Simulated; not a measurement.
Entries from a set of simulations; values are calculated unless marked as measured.

### TlSe (Pm-3m): from the cell to its phonons

The structure is cubic, space group Pm-3m (No. 221). The conventional cell has a = 3.652 Å, b = 3.652 Å, c = 3.652 Å, α = 90.00°, β = 90.00°, γ = 90.00°. Nearest to Tl lie 8 Se at 3.16 Å. Se has 8 Tl at 3.16 Å nearest. Farther neighbours and most contacts between anions are not listed.

- method: DFT PBEsol, scalar-relativistic, plane waves, PAW; PAW set soft_1
- program: unnamed code
- settings of one run: cutoff 420 eV, 12×12×12 k-mesh, 4×4×4 q-mesh, Methfessel-Paxton occupations, smearing width 0.2 eV, PAW set soft 1
- cost: 4 runs, 8.3 min in all on 4 threads of Arm Neoverse V1, shared host (the runs of this entry)
- notes: The program’s warnings: eigensolver not converged and vibrations at or below zero. With no gap, or one that is small against the smearing, the frequencies hang on the k mesh and the smearing, most of all near Kohn anomalies. The phonon runs are without spin polarisation, although the cell has an odd electron count. Spin-orbit coupling is left out, which can matter for the heavy elements here. The PAW files were made for PBE and serve the other functionals too. A phonon run warned that its eigensolver left some bands unconverged in a pass. These are harmonic frequencies at zero temperature: anharmonic shifts, linewidths and thermal expansion are left out.
- space group after relaxation (within 0.01 Å): Pm-3m
- volume per atom: 24.4 Å³
- electronic character: no gap on this mesh
- highest optical mode at the zone centre (no LO-TO term): 48.0 cm⁻¹
- lowest optical zone-centre mode: 48.0 cm⁻¹
- lowest mode on the q mesh (acoustic modes at Γ apart): -94.8 cm⁻¹
- highest frequency on the path or at a solved wavevector: 114 cm⁻¹
- imaginary modes on the 4×4×4 q mesh: yes

Modes are clearly imaginary (beyond 10i cm⁻¹) at 4 of the 10 irreducible wavevectors, most at q = (0, -0.5, -0.5) (94.8i cm⁻¹), so this structure is not a minimum of the energy. The optical modes at Γ form one degenerate level at 48 cm⁻¹.

[Hosts, paths, dates, database ids (printed as entryN), source tags and the programs' standing remarks are cut or masked in the printed files.]
